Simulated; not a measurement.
# Calculated records

```cif
data_zrb2
_symmetry_space_group_name_H-M 'P6/mmm'
_symmetry_Int_Tables_number 191
_cell_length_a 3.1676
_cell_length_b 3.1676
_cell_length_c 3.5515
_cell_angle_alpha 90.000
_cell_angle_beta 90.000
_cell_angle_gamma 120.000
_cell_volume 30.86
loop_
_atom_site_label
_atom_site_type_symbol
_atom_site_symmetry_multiplicity
_atom_site_Wyckoff_symbol
_atom_site_fract_x
_atom_site_fract_y
_atom_site_fract_z
_atom_site_occupancy
Zr1 Zr 1 a 0.00000 0.00000 0.00000 1
B1 B 2 d 0.33333 0.66667 0.50000 1
_calc_subject 'ZrB2 (P6/mmm) as a reference phase'
_calc_method 'plane-wave PAW DFT, r2SCAN; relaxation of a reference phase for chemical potentials; PAW set soft_1'
_calc_program 'unnamed code'
_calc_settings 'cutoff 500 eV, 14×14×11 k-mesh, smearing width 0.05 eV, PAW set soft 1'
_calc_cost '1 run, 6.9 s in all on 4 threads of Arm Neoverse V1, shared host (the runs of this entry)'
_calc_formation_energy_from_zr_hcp_and_b_alpha_rhombohedral_b12 '-1.066 eV/atom'
_calc_volume_per_atom_start_and_end '10.29 and 10.29 Å³'
_calc_cell_vectors_at_the_end_lengths '3.168, 3.168, 3.552 Å'
```

[Logs are printed without paths, hosts, clocks, repeated set-up lines and the standing remarks that a program may print on its own settings, such as how far it seeks lower states.]

[Hosts, paths, dates, database ids (printed as entryN), source tags and the programs' standing remarks are cut or masked in the printed files.]
